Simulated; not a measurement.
## AlPt (Pm-3m): phonons up a ladder of methods

Aim: how much do the phonons of AlPt (Pm-3m) hang on the functional and the potentials, and what does each cost?

Main program and level: unnamed code; DFT PBEsol, scalar-relativistic, plane waves, PAW, in the first sound run; inputs show where later runs differ.

### Step 1. The structure

The structure is cubic, space group Pm-3m (No. 221). The conventional cell has a = 3.092 Å, b = 3.092 Å, c = 3.092 Å, α = 90.00°, β = 90.00°, γ = 90.00°. Nearest to Al lie 8 Pt at 2.68 Å. Pt has 8 Al at 2.68 Å nearest. Farther neighbours are not listed.

### Step 2. Relaxation

Harmonic phonons are second derivatives at a point where the forces vanish, and they are wanted at zero stress, so atoms and cell are relaxed first.

The input, input.yaml:

```yaml
crystal:
  lattice:
    - [3.091546, 0.0, 0.0]
    - [0.0, 3.091546, 0.0]
    - [0.0, 0.0, 3.091546]
  atoms:
    - { symbol: Al, position: [0.0, 0.0, 0.0] }
    - { symbol: Pt, position: [0.5, 0.5, 0.5] }
kpoints:
  mp_grid: { grid: [12, 12, 12] }
hamiltonian:
  xc: pbesol
scf:
  occupations: { method: gaussian, width: 0.1 }
output:
  forces: true
  stress: true
  eigenvalues: true
  write_density: true
  write_potential: true
  elf: true
  volumetric_format: npy
relax:
  adjacent_minimum: "off"
  f_tol: 0.005
  max_steps: 80
  cell: { stress_tol: 0.05 }
```

The run is started by

```sh
$ dft run input.yaml --threads 4 --pin off --max-ram 7168MiB --backend cpu --events-out ev --progress --plain --runs-dir out
```

Numbers of over 12 decimals in the logs are rounded to 6 here.

Log:

```text
Engine: dft, x86_64-unknown-linux-gnu
Pseudopotentials: kind: paw
Pseudopotential: Al, paw, valence charge 3, recommended cutoff 420 eV (normal), Al.paw
Pseudopotential: Pt, paw, valence charge 18, recommended cutoff 420 eV (normal), Pt.paw
Functional definition: PBEsol
  exchange = pbesol_x
  correlation = pbesol_c
Crystal: 2 atoms, lattice volume = 29.548 Å³
Basis set: ecut = 420 eV, 587 PW (Γ), exchange–correlation on 48×48×48 points (8 copies of the dense FFT grid, shifted against one another)
Bands: 15, of which v1, the nominal top of the filled ones, is band 11 counted from 1 (10 counted from 0)
Symmetry: 48 space group operations
Space group: Pm-3m (ITA 221), of the structure as read, at distance tolerance 3.1e-5 Å
k-points: 84 of 1728
Non-local potential: Al, projectors of the file, l = 0: 2, l = 1: 2, l = 2: 1
Non-local potential: Pt, projectors of the file, l = 0: 3, l = 1: 2, l = 2: 2, l = 3: 1
PAW form: soft (Blöchl's): semilocal exchange-correlation on the pseudo side does not see the compensation charge
PAW frozen core: Al, regenerated for the run's functional, and the local potential with it (the file was generated under x = pbe(κ = 0.804, μ = 0.219515), c = pbe(β = 0.066725))
PAW frozen core: Pt, regenerated for the run's functional, and the local potential with it (the file was generated under x = pbe(κ = 0.804, μ = 0.219515), c = pbe(β = 0.066725))
PAW one-centre angular grid: Al, 110 points (default); XC on 64 Gauss nodes
PAW one-centre angular grid: Pt, 590 points (default); XC on 64 Gauss nodes
Initial density: superposition of atomic densities (neutral atoms: chi_scale 0, normalization atom), corrected by the library's trained network
Initial wavefunctions: pseudopotential atomic-orbital guess
Functional: x = pbesol(κ = 0.804, μ = 0.123457), c = pbesol(β = 0.046)
SCF iter   1: F=—  HF=-12910.221293 eV  |F-HF|=—  |Δ(HF+E_count)|=         —  Δρ=2.84e-3  dr2=1.38e-3  ethr=1.77e-3  ⟨swp⟩=5.0  Hψ=6133  notcnv=0
preconditioner: auto → none  [insulator: Δε(μ)=0.117 eV  Ē_g=10.238 eV  σ=0.100 eV  W_gap=0.56  n_scr=6 (ndim 8)  ℏωp=24.6 eV  f_vac=0.000  D(μ)=0.62/eV (n_scr^D=0)  ε∞_Penn≈6.8]
SCF iter   2: F=—  HF=-12910.221748 eV  |F-HF|=—  |Δ(HF+E_count)|=   4.55e-4  Δρ=1.19e-3  dr2=1.79e-4  ethr=6.58e-6  ⟨swp⟩=2.1  Hψ=2493  notcnv=0
SCF iter   3: F=—  HF=-12910.221729 eV  |F-HF|=—  |Δ(HF+E_count)|=   1.85e-5  Δρ=2.40e-4  dr2=6.18e-6  ethr=8.52e-7  ⟨swp⟩=2.0  Hψ=1590  notcnv=0
SCF iter   4: F=—  HF=-12910.221708 eV  |F-HF|=—  |Δ(HF+E_count)|=   2.09e-5  Δρ=3.00e-5  dr2=5.23e-8  ethr=2.94e-8  ⟨swp⟩=2.7  Hψ=2010  notcnv=0
iter 5 did not close the SCF: its close was put off for the readings that it lacked (scf_convergence_deferred on its scf_iter line)
SCF iter   5: F=-12910.221709 eV  HF=-12910.221709 eV  |F-HF|=3.82e-11  |Δ(HF+E_count)|=   8.43e-8  Δρ=1.86e-6  dr2=4.11e-10  ethr=2.49e-10  ⟨swp⟩=2.1  Hψ=1884  notcnv=0
SCF iter   6: F=-12910.221709 eV  HF=-12910.221709 eV  |F-HF|=1.82e-12  |Δ(HF+E_count)|=  2.73e-11  Δρ=2.47e-7  dr2=4.95e-12  ethr=1.96e-12  ⟨swp⟩=4.4  Hψ=5765  notcnv=0
SCF 1 converged in 6 iterations: F = -12910.221709 eV  dr2 = 4.95e-12
  greatest PAW one-centre occupation: 1.000 electrons in one spin orbital (limit 2), on the Pt atom at site 1 (counted from 0), in its partial waves of l = 0
relax step   1: F+E_penalty+E_count = -12910.22170854 eV  Δ(F+E_penalty+E_count) = +0.000e0 eV  max|allowed force component| = 8.350e-29 eV/Å  Δτ_max = 0.0000 Å  P = -5.710 GPa  Ω = 29.548 Å³  (6 SCF iters, accepted)
Crystal: 2 atoms, lattice volume = 28.037 Å³
Basis set: ecut = 420 eV, 515 PW (Γ), exchange–correlation on 48×48×48 points (8 copies of the dense FFT grid, shifted against one another)
Initial density: handed on by an earlier stage of this run
Initial wavefunctions: those handed on with the density
iter 1 solved again at ethr=6.24e-5 eV; its pass at ethr=3.10e-3 eV (dr2=1.31e-2 eV) is discarded
SCF iter   1: F=—  HF=-12910.233124 eV  |F-HF|=—  |Δ(HF+E_count)|=         —  Δρ=5.74e-3  dr2=1.32e-2  ethr=6.24e-5  ⟨swp⟩=1.0  Hψ=7715  notcnv=0
preconditioner: auto → none  [metal: Δε(μ)=0.051 eV  Ē_g=10.666 eV  σ=0.100 eV  W_gap=0.27  n_scr=6 (ndim 8)  ℏωp=25.3 eV  f_vac=0.000  D(μ)=0.58/eV (n_scr^D=0)]
SCF iter   2: F=—  HF=-12910.229701 eV  |F-HF|=—  |Δ(HF+E_count)|=   3.42e-3  Δρ=2.08e-3  dr2=1.22e-3  ethr=6.24e-5  ⟨swp⟩=2.1  Hψ=1677  notcnv=0
SCF iter   3: F=—  HF=-12910.229264 eV  |F-HF|=—  |Δ(HF+E_count)|=   4.37e-4  Δρ=3.57e-4  dr2=3.44e-5  ethr=5.80e-6  ⟨swp⟩=2.2  Hψ=1690  notcnv=0
SCF iter   4: F=—  HF=-12910.229239 eV  |F-HF|=—  |Δ(HF+E_count)|=   2.47e-5  Δρ=3.98e-5  dr2=1.29e-7  ethr=1.64e-7  ⟨swp⟩=2.3  Hψ=1753  notcnv=0
iter 5 did not close the SCF: its close was put off for the readings that it lacked (scf_convergence_deferred on its scf_iter line)
SCF iter   5: F=-12910.229239 eV  HF=-12910.229239 eV  |F-HF|=2.18e-11  |Δ(HF+E_count)|=   1.16e-7  Δρ=1.18e-6  dr2=8.80e-11  ethr=6.13e-10  ⟨swp⟩=2.1  Hψ=1804  notcnv=0
SCF iter   6: F=-12910.229239 eV  HF=-12910.229239 eV  |F-HF|=7.28e-12  |Δ(HF+E_count)|=  5.46e-12  Δρ=1.49e-7  dr2=4.39e-12  ethr=1.00e-12  ⟨swp⟩=3.9  Hψ=5563  notcnv=0
SCF 2 converged in 6 iterations: F = -12910.229239 eV  dr2 = 4.39e-12
relax step   2: F+E_penalty+E_count = -12910.22923930 eV  Δ(F+E_penalty+E_count) = -7.531e-3 eV  max|allowed force component| = 9.039e-30 eV/Å  Δτ_max = 0.0000 Å  P = +4.748 GPa  Ω = 28.037 Å³  energy of the carried Pulay correction = +5.414e-4 eV  (6 SCF iters, dr2 threshold 2.00e-7 eV, accepted)
Crystal: 2 atoms, lattice volume = 28.703 Å³
iter 1 solved again at ethr=1.17e-5 eV; its pass at ethr=3.10e-3 eV (dr2=2.46e-3 eV) is discarded
SCF iter   1: F=—  HF=-12910.238947 eV  |F-HF|=—  |Δ(HF+E_count)|=         —  Δρ=2.57e-3  dr2=2.77e-3  ethr=1.17e-5  ⟨swp⟩=1.3  Hψ=7726  notcnv=0
preconditioner: auto → none  [insulator: Δε(μ)=0.114 eV  Ē_g=10.516 eV  σ=0.100 eV  W_gap=0.53  n_scr=6 (ndim 8)  ℏωp=25.0 eV  f_vac=0.000  D(μ)=0.58/eV (n_scr^D=0)  ε∞_Penn≈6.6]
SCF iter   2: F=—  HF=-12910.238236 eV  |F-HF|=—  |Δ(HF+E_count)|=   7.11e-4  Δρ=9.44e-4  dr2=2.59e-4  ethr=1.17e-5  ⟨swp⟩=2.2  Hψ=1655  notcnv=0
SCF iter   3: F=—  HF=-12910.238141 eV  |F-HF|=—  |Δ(HF+E_count)|=   9.42e-5  Δρ=1.58e-4  dr2=7.24e-6  ethr=1.24e-6  ⟨swp⟩=2.1  Hψ=1682  notcnv=0
SCF iter   4: F=—  HF=-12910.238124 eV  |F-HF|=—  |Δ(HF+E_count)|=   1.77e-5  Δρ=1.90e-5  dr2=3.18e-8  ethr=3.45e-8  ⟨swp⟩=2.3  Hψ=1751  notcnv=0
iter 5 did not close the SCF: its close was put off for the readings that it lacked (scf_convergence_deferred on its scf_iter line)
SCF iter   5: F=-12910.238124 eV  HF=-12910.238124 eV  |F-HF|=2.18e-11  |Δ(HF+E_count)|=   2.35e-8  Δρ=5.53e-7  dr2=4.65e-11  ethr=1.51e-10  ⟨swp⟩=2.3  Hψ=1941  notcnv=0
SCF iter   6: F=-12910.238124 eV  HF=-12910.238124 eV  |F-HF|=1.82e-12  |Δ(HF+E_count)|=  5.46e-12  Δρ=7.05e-8  dr2=1.09e-12  ethr=1.00e-12  ⟨swp⟩=3.9  Hψ=5204  notcnv=0
SCF 3 converged in 6 iterations: F = -12910.238124 eV  dr2 = 1.09e-12
relax step   3: F+E_penalty+E_count = -12910.23812373 eV  Δ(F+E_penalty+E_count) = -8.884e-3 eV  max|allowed force component| = 7.330e-30 eV/Å  Δτ_max = 0.0000 Å  P = -0.251 GPa  Ω = 28.703 Å³  energy of the carried Pulay correction = +2.991e-4 eV  (6 SCF iters, dr2 threshold 2.00e-7 eV, accepted)
[...]
relax step   4: F+E_penalty+E_count = -12910.23816441 eV  Δ(F+E_penalty+E_count) = -4.068e-5 eV  max|allowed force component| = 5.154e-29 eV/Å  Δτ_max = 0.0000 Å  P = -0.002 GPa  Ω = 28.668 Å³  energy of the carried Pulay correction = +3.119e-4 eV  (6 SCF iters, dr2 threshold 1.58e-7 eV, accepted)
Initial wavefunctions: pseudopotential atomic-orbital guess (no wavefunctions were taken with the density)
iter 1 solved again at ethr=3.66e-9 eV; its pass at ethr=3.10e-3 eV (dr2=7.68e-7 eV) is discarded
SCF iter   1: F=—  HF=-12910.237892 eV  |F-HF|=—  |Δ(HF+E_count)|=         —  Δρ=5.71e-5  dr2=1.52e-7  ethr=3.66e-9  ⟨swp⟩=4.1  Hψ=10222  notcnv=0
preconditioner: auto → none  [metal: Δε(μ)=0.107 eV  Ē_g=10.506 eV  σ=0.100 eV  W_gap=0.50  n_scr=6 (ndim 8)  ℏωp=25.0 eV  f_vac=0.000  D(μ)=0.58/eV (n_scr^D=0)]
SCF iter   2: F=—  HF=-12910.237874 eV  |F-HF|=—  |Δ(HF+E_count)|=   1.82e-5  Δρ=2.63e-5  dr2=2.77e-8  ethr=7.25e-10  ⟨swp⟩=2.4  Hψ=2140  notcnv=0
SCF iter   3: F=—  HF=-12910.237874 eV  |F-HF|=—  |Δ(HF+E_count)|=   1.25e-8  Δρ=3.69e-6  dr2=6.92e-10  ethr=1.32e-10  ⟨swp⟩=3.0  Hψ=1829  notcnv=0
SCF iter   4: F=—  HF=-12910.237874 eV  |F-HF|=—  |Δ(HF+E_count)|=  5.80e-10  Δρ=6.13e-7  dr2=2.27e-11  ethr=3.30e-12  ⟨swp⟩=2.6  Hψ=2129  notcnv=0
iter 5 did not close the SCF: its close was put off for the readings that it lacked (scf_convergence_deferred on its scf_iter line)
SCF iter   5: F=-12910.237874 eV  HF=-12910.237874 eV  |F-HF|=0.00e0  |Δ(HF+E_count)|=  1.82e-11  Δρ=3.11e-8  dr2=8.52e-14  ethr=1.00e-12  ⟨swp⟩=1.0  Hψ=1260  notcnv=0
SCF iter   6: F=-12910.237874 eV  HF=-12910.237874 eV  |F-HF|=3.64e-12  |Δ(HF+E_count)|=  3.64e-12  Δρ=6.94e-9  dr2=4.25e-15  ethr=1.00e-12  ⟨swp⟩=3.0  Hψ=4385  notcnv=0
SCF 5 converged in 6 iterations: F = -12910.237874 eV  dr2 = 4.25e-15
relax step   5: F+E_penalty+E_count = -12910.23787374 eV  Δ(F+E_penalty+E_count) = +2.907e-4 eV  max|allowed force component| = 3.392e-29 eV/Å  Δτ_max = 0.0000 Å  P = -0.007 GPa  Ω = 28.668 Å³  stress off target by 6.71e-3 GPa  SCF on the basis re-selected at this cell (its energy is not comparable with the rows above)  (6 SCF iters)
basis re-selected at this cell: Δ(F+E_penalty+E_count) = +2.907e-4 eV, ΔP = -0.005 GPa vs the last step (what re-selecting the basis moved, of the pressure what is left beyond the Pulay correction that the steps carried, after the strain that the cell walked since its last selection, with what the two solves' SCF thresholds leave and, on support functions, any second-order correction that the steps lacked; it is no m [...]
SCF converged after 6 iterations
Free energy (F): -12910.237874 eV
Harris-Foulkes:  -12910.237874 eV  (|F-HF|=3.64e-12)
Internal energy: -12910.234951 eV  (E = F + TS)
E sigma→0 (E₀):  -12910.236413 eV
Entropy (-TS):   -0.002922 eV (-1.461 meV/atom)
Fermi energy:    17.462080 eV
--- Per-component energies (eV) ---
  E_band       = -211.342369
  E_kinetic    = 666.038031
  E_local      = -2118.202787  (includes V_loc(G=0)·N_el)
  E_nonlocal   = 212.039323
  E_hartree    = 829.498363
  E_xc         = -302.064500
  E_vxc        = -334.664426  (∫ρ·V_xc dr)
  E_paw        = -9771.446115  (= ΣΔE_a)
  E_vpaw       = -295.549424  (= ΣTr[D̂ρ^β])
  E_aug_tail   = 0.000187  (compensation charges beyond the density's cutoff)
  E_ewald      = -2426.403574
  E_core_change = 0.306120  (= ΣΔE_core)
  E_smearing   = -0.002922  (= −TS)
  E_closure    = 0.000000  (closes the sum)
  Σ components = -12910.237874   (vs F -12910.237874, Δ=0.00e0)
--- Forces (eV/Å), atoms counted from 1 ---
  atom   1  Al    -0.00000000     0.00000000    -0.00000000
  atom   2  Pt     0.00000000     0.00000000     0.00000000
  max |Σ_I F_I| component: 6.68e-29 eV/Å
--- Stress (GPa, compression-positive) ---
       -0.006705       0.000000      -0.000000
        0.000000      -0.006705      -0.000000
       -0.000000      -0.000000      -0.006705
  P = ⅓ Tr σ = -0.0067 GPa (-0.067 kbar)
--- Band table (eV; the first three rows and the last of 84) ---
  k-point 0: bands = [... 7 lower, 14.7410, 14.7410, 14.7410, 21.3466, 21.3466, 21.3466, 26.5504, 26.5504]
  k-point 1: bands = [... 7 lower, 14.6103, 14.6103, 14.7545, 20.5984, 21.5848, 21.5848, 26.2934, 26.8698]
  k-point 2: bands = [... 7 lower, 14.2854, 14.2854, 14.7916, 19.1663, 22.2314, 22.2314, 25.6473, 27.1205]
  k-point 83: bands = [... 7 lower, 16.1052, 16.1052, 18.1701, 19.1738, 19.1738, 19.1738, 22.4361, 23.6452]
--- Relaxed structure (4 steps of the walk, 4 accepted, 1 SCFs on fresh bases) ---
  F+E_penalty+E_count = -12910.23787374 eV   max|allowed force component| = 3.392e-29 eV/Å   (the final SCF, on the basis selected at the relaxed cell)
  cell:  # Å, volume = 28.6678 Å³
    - [3.060541, 0, 0]
    - [0, 3.060541, 0]
    - [0, 0, 3.060541]
  atoms:
    - { symbol: Al, position: [0, 0, 0] }
    - { symbol: Pt, position: [0.500000, 0.500000, 0.500000] }
```

Run time: 4.6 s. Hardware: 4 threads of Intel Xeon Platinum 8488C (Sapphire Rapids), shared host; peak memory 0.4 GiB; 12 s of CPU time.

The steps of the relaxation:

| step | energy less that of the first step (eV) | largest force component (eV/Å) | pressure (GPa) | volume (Å³) |
| --- | --- | --- | --- | --- |
| 1 | 0.0000 | 0.0000 | -5.71 | 29.55 |
| 2 | -0.0075 | 0.0000 | 4.75 | 28.04 |
| 3 | -0.0164 | 0.0000 | -0.25 | 28.70 |
| 4 | -0.0165 | 0.0000 | 0.00 | 28.67 |
| 5* | -0.0162 | 0.0000 | -0.01 | 28.67 |

Relaxation steps marked * repeat the geometry before them on a plane-wave basis chosen anew for their cell, so energy and pressure can jump there.

Forces are held to the 48 operations that the run works with; a distortion that breaks them can't arise in this run.

| conventional cell, symmetrised | before | after | change |
| --- | --- | --- | --- |
| a (Å) | 3.092 | 3.061 | -1.0 % |
| b (Å) | 3.092 | 3.061 | -1.0 % |
| c (Å) | 3.092 | 3.061 | -1.0 % |
| volume (Å³/atom) | 14.77 | 14.33 | -3.0 % |

Final coordinates:

```
Al Pt
1.0
     3.06054    0.00000    0.00000
     0.00000    3.06054    0.00000
     0.00000    0.00000    3.06054
Al Pt
1 1
Cartesian
  0.0000 0.0000 0.0000
  1.5303 1.5303 1.5303
```

This step gave:

```yaml
pressure: -0.006705 GPa
volume_per_atom: 14.33 Å³
gap_on_the_k_mesh: 0 eV
```

Valence density in the ac plane at fractional y = 0.000, with atoms of Al within 0.2 Å of it. It is the smooth field of the valence electrons, not physical close to the nuclei.

Ten even steps from '_' (0.06 e/Å³) to '@' (0.27 e/Å³):
```
______::++****++++++****++::____
____::==**##**********##**==::__
::::==**######******######**==::
++++**##%%%%##########%%%%##**++
****####%%%%%%%%%%%%%%%%%%####**
******####%%%%@@@@@@%%%%####****
++++****##%%@@@@@@@@@@%%##****++
++++****##%%@@@@@@@@@@%%##****++
++++****##%%@@@@@@@@@@%%##****++
******####%%%%@@@@@@%%%%####****
****####%%%%%%%%%%%%%%%%%%####**
++++**##%%%%##########%%%%##**++
::::==**######******######**==::
____::==**##**********##**==::__
______::++****++++++****++::____
______::++****++++++****++::____
```
Columns run along a (3.1 Å), rows up along c (3.1 Å). Atoms in or near the plane, at fractional coordinates: Al at (0.00, 0.00).

Electrostatic potential energy in the ac plane at fractional y = 0.000, with atoms of Al within 0.2 Å of it. With pseudopotentials it is smooth inside the atoms' cores, unlike the true potential.

Values in eV, 16 rows by 16 columns:
```
12 10  5 -2  0  8 14 17 18 17 14  8  0 -2  5 10
 7  5  0 -2  3 10 15 17 18 17 15 10  3 -2  0  5
-1 -2 -2  1  7 13 16 18 18 18 16 13  7  1 -2 -2
-1  0  3  7 12 15 17 18 18 18 17 15 12  7  3  0
 7  8 10 13 15 17 18 18 18 18 18 17 15 13 10  8
14 14 15 16 17 18 18 18 18 18 18 18 17 16 15 14
17 17 17 18 18 18 18 18 18 18 18 18 18 18 17 17
17 18 18 18 18 18 18 18 18 18 18 18 18 18 18 18
17 17 17 18 18 18 18 18 18 18 18 18 18 18 17 17
14 14 15 16 17 18 18 18 18 18 18 18 17 16 15 14
 7  8 10 13 15 17 18 18 18 18 18 17 15 13 10  8
-1  0  3  7 12 15 17 18 18 18 17 15 12  7  3  0
-1 -2 -2  1  7 13 16 18 18 18 16 13  7  1 -2 -2
 7  5  0 -2  3 10 15 17 18 17 15 10  3 -2  0  5
12 10  5 -2  0  8 14 17 18 17 14  8  0 -2  5 10
13 12  7 -1 -1  7 14 17 17 17 14  7 -1 -1  7 12
```
Columns run along a (3.1 Å; values clipped at the 3rd and 97th percentile), rows up along c (3.1 Å). Atoms in or near the plane, at fractional coordinates: Al at (0.00, 0.00).

ELF in the ac plane at fractional y = 0.000, with atoms of Al within 0.2 Å of it. It is the smooth field of the valence electrons, not physical close to the nuclei.

Ten even steps from '0' (0.01) to '9' (0.46):
```
1001477767774100
0003788777887300
0137998777899731
3479998767899974
6789987666789987
7788876656678887
7777766555667777
6677665555566776
7777766555667777
7788876656678887
6789987666789987
3479998767899974
0137998777899731
0003788777887300
1001477767774100
2100367767763001
```
Columns run along a (3.1 Å), rows up along c (3.1 Å). Atoms in or near the plane, at fractional coordinates: Al at (0.00, 0.00).

In this step the volume went from 14.77 to 14.33 Å³/atom.

### Step 3. Tight relaxation

Phonons need a cell at rest on their own settings, so the relaxation is repeated with tight tolerances on forces and stress, using the mesh and the filling of the phonon run that follows.

The input, input.yaml:

```yaml
crystal:
  lattice:
    - [3.0605407501, 0.0, 0.0]
    - [0.0, 3.0605407501, 0.0]
    - [0.0, 0.0, 3.0605407501]
  atoms:
    - { symbol: Al, position: [0.0, 0.0, 0.0] }
    - { symbol: Pt, position: [0.5, 0.5, 0.5] }
kpoints:
  mp_grid: { grid: [12, 12, 12] }
hamiltonian:
  xc: pbesol
scf:
  occupations: { method: methfessel_paxton, width: 0.15 }
output:
  forces: true
  stress: true
  eigenvalues: true
relax:
  adjacent_minimum: "off"
  f_tol: 0.001
  max_steps: 60
  cell: { stress_tol: 0.01 }
```

Log:

```text
[...]
Crystal: 2 atoms, lattice volume = 28.668 Å³
Basis set: ecut = 420 eV, 587 PW (Γ), exchange–correlation on 48×48×48 points (8 copies of the dense FFT grid, shifted against one another)
Bands: 15, of which v1, the nominal top of the filled ones, is band 11 counted from 1 (10 counted from 0)
Symmetry: 48 space group operations
[...]
k-points: 84 of 1728
[...]
k-point 83: bands = [... 7 lower, 16.1060, 16.1060, 18.1698, 19.1739, 19.1739, 19.1739, 22.4364, 23.6454]
--- Relaxed structure (1 steps of the walk, 1 accepted, 1 SCFs on fresh bases) ---
[...]
cell:  # Å, volume = 28.6678 Å³
    - [3.0605407501, 0.0, 0.0]
    - [0.0, 3.0605407501, 0.0]
    - [0.0, 0.0, 3.0605407501]
  atoms:
    - { symbol: Al, position: [0.0, 0.0, 0.0] }
    - { symbol: Pt, position: [0.5, 0.5, 0.5] }
[key lines of the parts left out:]
SCF converged after 4 iterations
Free energy (F): -12910.236372 eV
Fermi energy:    17.461102 eV
P = ⅓ Tr σ = -0.0061 GPa (-0.061 kbar)
```

The job ended after 1.8 s (4 threads; peak memory 0.38 GiB; 4.4 s of CPU time).

Little changed from the start: no atom moved by 0.005 Å and no cell edge by 0.1 %.

Numbers from this step:

```
pressure : -0.006127 GPa
```

The forces vanish by symmetry and the pressure is -0.006 GPa, within the tolerances set. The cell now holds 14.33 Å³/atom.

(Continued in part 2 of 2.)

[Logs are printed without paths, hosts, clocks, repeated set-up lines and the standing remarks that a program may print on its own settings, such as how far it seeks lower states.]

[Hosts, paths, dates, database ids (printed as entryN), source tags and the programs' standing remarks are cut or masked in the printed files.]
